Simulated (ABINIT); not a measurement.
# SrCl2 (Fm-3m): G0W0 in ABINIT against the wavefunction cutoff in GW, part 2 of 2

How does the gap of SrCl2 (Fm-3m) converge in the wavefunction cutoff in GW?

ABINIT 10.8.3; PBE and many-body steps on it, plane waves. Known limits of the many-body steps: not at the basis limit; no spin-orbit coupling; coarse k mesh.

So far. Step 2 (Screening, 2×2×2 mesh, 46 bands, screening to 106.1 eV): Local fields lower ε∞ by 15 %. On a Γ-centred mesh this coarse the value itself is usually too large, while a short band sum pulls it down. Step 5 (14 Ha): The gap on the mesh goes from 5.34 eV to 7.22 eV, a correction of +1.88 eV.

## (6) Screening, 2×2×2 mesh, 46 bands, screening to 106.1 eV

This step: RPA screening on PBE, plane waves, norm-conserving pseudopotentials.

Input file run.abi:

```
acell 3*1.0 Angstrom
rprim 
  -0.000000000000 3.488350000000 3.488350000000
  3.488350000000 -0.000000000000 3.488350000000
  3.488350000000 3.488350000000 -0.000000000000
ntypat 2
znucl 38 17
natom 3
typat 1 2 2
xred 
  0.000000000000 0.000000000000 0.000000000000
  0.250000000000 0.250000000000 0.250000000000
  0.750000000000 0.750000000000 0.750000000000
pp_dirpath "pseudos"
pseudos "Sr.upf, Cl.upf"
ecut 28
ngkpt 2 2 2
nshiftk 1
shiftk 0 0 0
kptopt 1
chksymbreak 0
istwfk *1
occopt 1
irdwfk 1
optdriver 3
nband 46
ecuteps 3.9
inclvkb 2
awtr 1
symchi 1
ecutwfn 21
indata_prefix "in"
outdata_prefix "out"
tmpdata_prefix "tmp"
```

Launch:

```console
$ OMP_NUM_THREADS=1 mpirun -n 4 abinit run.abi > log
```

The log of the run:

```text
.Version 10.8.3 of ABINIT. v10.8.2 released Aug 2026.

 Symmetries : space group Fm -3 m (#225); Bravais cF (face-center cubic)
[... echo of the input left out ...]
== DATASET  1 ==================================================================
-   mpi_nproc: 4, omp_nthreads: 1 (-1 if OMP is not activated)

--- !DatasetInfo
iteration_state: {dtset: 1, }
dimensions: {natom: 3, nkpt: 3, mband: 46, nsppol: 1, nspinor: 1, nspden: 1, mpw: 2685, }
cutoff_energies: {ecut:  21.0, pawecutdg:  -1.0, }
[...]
--------------------------------------------------------------------------------
[... chi0 elements left out ...]
 For q-point:  0.000010 0.000020 0.000030
  dielectric constant =   2.8879
  dielectric constant without local fields =   3.3978

  Average fulfillment of the sum rule on Im[epsilon] for q-point    1 :     48.96  [%]
[... wings left out ...]
  q-point number  2        q = ( 0.500000, 0.000000, 0.000000) [r.l.u.]
--------------------------------------------------------------------------------
[... chi0 elements left out ...]
  Average fulfillment of the sum rule on Im[epsilon] for q-point    2 :     61.62  [%]

 [... 1 further q-points ...]
```

Elapsed: 3 s, on 4 MPI ranks of Arm Neoverse V1, shared host; peak memory 0.24 GiB; 12 s of CPU time.

Numbers from this step:

```
ε∞ with local fields, on this mesh, along the program's q direction : 2.888
the same without local fields                                       : 3.398
plasma frequency                                                    : 19.74 eV
plane waves in the screening matrix                                 : 181
```

## (7) 21 Ha

This step: G0W0 on PBE, plane waves, norm-conserving pseudopotentials.

Changes to run.abi since step 6:

```diff
@@ -24,8 +24,17 @@
 irdwfk 1
-optdriver 3
+optdriver 4
 nband 46
+gwcalctyp 0
+ecutsigx 21
+symsigma 1
+nkptgw 2
+kptgw 
+  0.5000000000 0.5000000000 0.0000000000
+  0.0000000000 0.0000000000 0.0000000000
+bdgw 
+  10 14
+  10 15
 ecuteps 3.9
-inclvkb 2
-awtr 1
-symchi 1
+irdscr 1
+ppmodel 1
 ecutwfn 21
```

The log of the run:

```text
.Version 10.8.3 of ABINIT. v10.8.2 released Aug 2026.

 Symmetries : space group Fm -3 m (#225); Bravais cF (face-center cubic)
[... echo of the input left out ...]
== DATASET  1 ==================================================================
-   mpi_nproc: 4, omp_nthreads: 1 (-1 if OMP is not activated)

--- !DatasetInfo
iteration_state: {dtset: 1, }
dimensions: {natom: 3, nkpt: 3, mband: 46, nsppol: 1, nspinor: 1, nspden: 1, mpw: 2685, }
cutoff_energies: {ecut:  21.0, pawecutdg:  -1.0, }
[...]
Band     E0 <VxcDFT>   SigX SigC(E0)      Z dSigC/dE  Sig(E)    E-E0       E
[...]
14   7.776  -9.731  -4.691  -2.663   0.864  -0.158  -7.678   2.053   9.829
       15   7.776  -9.731  -4.691  -2.663   0.864  -0.158  -7.678   2.053   9.829

== END DATASET(S) ==============================================================
================================================================================

 -outvars: echo values of variables after computation  --------
           etotal      0.0000000000E+00
            nband          46
             nkpt           3
          spgroup         225
 [... the other variables as echoed above ...]

 Calculation completed.
```

It took 3.3 s on 4 MPI ranks; peak memory 0.44 GiB.

This step gave:

| Property | Result |
| --- | --- |
| G0W0 gap on the points computed | 7.219 eV |
| starting gap on the mesh | 5.343 eV |
| k of the valence top | 0.5, 0.5, 0 |
| k of the conduction bottom | 0, 0, 0 |
| least direct G0W0 gap on the computed points | 7.633 eV |

Against the run before, the gap moves by −0.004 eV.

## (8) Screening, 2×2×2 mesh, 46 bands, screening to 106.1 eV

This step: RPA screening on PBE, plane waves, norm-conserving pseudopotentials.

Changes to run.abi since step 7:

```diff
@@ -24,18 +24,8 @@
 irdwfk 1
-optdriver 4
+optdriver 3
 nband 46
-gwcalctyp 0
-ecutsigx 21
-symsigma 1
-nkptgw 2
-kptgw 
-  0.5000000000 0.5000000000 0.0000000000
-  0.0000000000 0.0000000000 0.0000000000
-bdgw 
-  10 14
-  10 15
 ecuteps 3.9
-irdscr 1
-ppmodel 1
-ecutwfn 21
+inclvkb 2
+awtr 1
+symchi 1
 indata_prefix "in"
```

The log of the run:

```text
.Version 10.8.3 of ABINIT. v10.8.2 released Aug 2026.

 Symmetries : space group Fm -3 m (#225); Bravais cF (face-center cubic)
[... echo of the input left out ...]
== DATASET  1 ==================================================================
-   mpi_nproc: 4, omp_nthreads: 1 (-1 if OMP is not activated)

--- !DatasetInfo
iteration_state: {dtset: 1, }
dimensions: {natom: 3, nkpt: 3, mband: 46, nsppol: 1, nspinor: 1, nspden: 1, mpw: 4088, }
cutoff_energies: {ecut:  28.0, pawecutdg:  -1.0, }
[...]
--------------------------------------------------------------------------------
[... chi0 elements left out ...]
 For q-point:  0.000010 0.000020 0.000030
  dielectric constant =   2.8877
  dielectric constant without local fields =   3.3975

  Average fulfillment of the sum rule on Im[epsilon] for q-point    1 :     48.96  [%]
[... wings left out ...]
  q-point number  2        q = ( 0.500000, 0.000000, 0.000000) [r.l.u.]
--------------------------------------------------------------------------------
[... chi0 elements left out ...]
  Average fulfillment of the sum rule on Im[epsilon] for q-point    2 :     61.62  [%]

 [... 1 further q-points ...]
```

It took 3.5 s on 4 MPI ranks; peak memory 0.49 GiB; 14 s of CPU time.

This step gave:

* ε∞ with local fields, on this mesh, along the program's q direction: 2.888
* the same without local fields: 3.397
* plasma frequency: 19.74 eV
* plane waves in the screening matrix: 181

## (9) 28 Ha

This step: G0W0 on PBE, plane waves, norm-conserving pseudopotentials.

Changes to run.abi since step 8:

```diff
@@ -24,8 +24,17 @@
 irdwfk 1
-optdriver 3
+optdriver 4
 nband 46
+gwcalctyp 0
+ecutsigx 28
+symsigma 1
+nkptgw 2
+kptgw 
+  0.5000000000 0.5000000000 0.0000000000
+  0.0000000000 0.0000000000 0.0000000000
+bdgw 
+  10 14
+  10 15
 ecuteps 3.9
-inclvkb 2
-awtr 1
-symchi 1
+irdscr 1
+ppmodel 1
 indata_prefix "in"
```

The log of the run:

```text
.Version 10.8.3 of ABINIT. v10.8.2 released Aug 2026.

 Symmetries : space group Fm -3 m (#225); Bravais cF (face-center cubic)
[... echo of the input left out ...]
== DATASET  1 ==================================================================
-   mpi_nproc: 4, omp_nthreads: 1 (-1 if OMP is not activated)

--- !DatasetInfo
iteration_state: {dtset: 1, }
dimensions: {natom: 3, nkpt: 3, mband: 46, nsppol: 1, nspinor: 1, nspden: 1, mpw: 4088, }
cutoff_energies: {ecut:  28.0, pawecutdg:  -1.0, }
[...]
Band     E0 <VxcDFT>   SigX SigC(E0)      Z dSigC/dE  Sig(E)    E-E0       E
[...]
14   7.776  -9.730  -4.691  -2.663   0.864  -0.158  -7.677   2.053   9.828
       15   7.776  -9.730  -4.691  -2.663   0.864  -0.158  -7.677   2.053   9.828

== END DATASET(S) ==============================================================
================================================================================

 -outvars: echo values of variables after computation  --------
           etotal      0.0000000000E+00
            nband          46
             nkpt           3
          spgroup         225
 [... the other variables as echoed above ...]

 Calculation completed.
```

The job ended after 3.6 s (4 MPI ranks; peak memory 0.57 GiB; 14 s of CPU time).

Numbers from this step:

- G0W0 gap on the points computed: 7.217 eV
- starting gap on the mesh: 5.343 eV
- k of the valence top: 0.5, 0.5, 0
- k of the conduction bottom: 0, 0, 0
- least direct G0W0 gap on the computed points: 7.631 eV

Against the run before, the gap moves by −0.002 eV.

## (10) The runs together

Times are wall times on 4 MPI ranks of Arm Neoverse V1, shared host, good to a factor of about two. A run's time includes the screening step that it read.

```csv
run,mesh,bands,screening cutoff (eV),DFT gap (eV),gap on the mesh (eV),direct (eV),ε∞ used,time
8.4 Ha,2×2×2,46,106.1,5.343,7.177,7.592,2.91,5.5 s
14 Ha,2×2×2,46,106.1,5.343,7.223,7.637,2.89,5.7 s
21 Ha,2×2×2,46,106.1,5.343,7.219,7.633,2.89,6.3 s
28 Ha,2×2×2,46,106.1,5.343,7.217,7.631,2.89,7.1 s
```

## (11) Results

* 8.4 Ha: 7.177 eV
* 14 Ha: 7.223 eV
* 21 Ha: 7.219 eV
* 28 Ha: 7.217 eV
* known limits: not at the basis limit; no spin-orbit coupling; coarse k mesh

**Reading.** The setting moved: wavefunction cutoff in GW. From 8.4 Ha to 28 Ha the gap moves by +0.04 eV. It holds to 0.03 eV from 14 Ha on. Bands and screening cutoff are coupled, so a series along one setting does not show full convergence. The exchange cutoff follows the wavefunction cutoff here. Bands and cutoff are finite, so the gap is not at the basis limit. The miss can reach some tenths of an eV and take either sign; the mesh is an error of its own. In the G0W0 runs levels were corrected at 2 k points alone, so a gap called «on the mesh» is the least over those, and an edge elsewhere would be missed. The 2×2×2 mesh is coarse for this cell, which bears on the long-range parts of exchange and screening. The many-body steps are scalar-relativistic: spin-orbit coupling is not in them.

[Paths, hosts, dates, memory and timing lines, banners, echoed tables and standing remarks are left out of the program output.]

[Logs are printed without paths, hosts, clocks, repeated set-up lines and the standing remarks that a program may print on its own settings, such as how far it seeks lower states.]

[Runs of the session that timed out or met a known fault of the program may be left out.]

[Hosts, paths, dates, database ids (printed as entryN), source tags and the programs' standing remarks are cut or masked in the printed files.]

[G0W0 gaps are taken among the corrected bands and points alone; a level outside them can change the order at an edge.]

[Where the unnamed code stands beside ABINIT at settings called matched, ABINIT's density can come from a denser mesh and the files from another edition; pairs whose starting gaps differed by over 0.03 eV were left out, so agreement reads better than it is.]
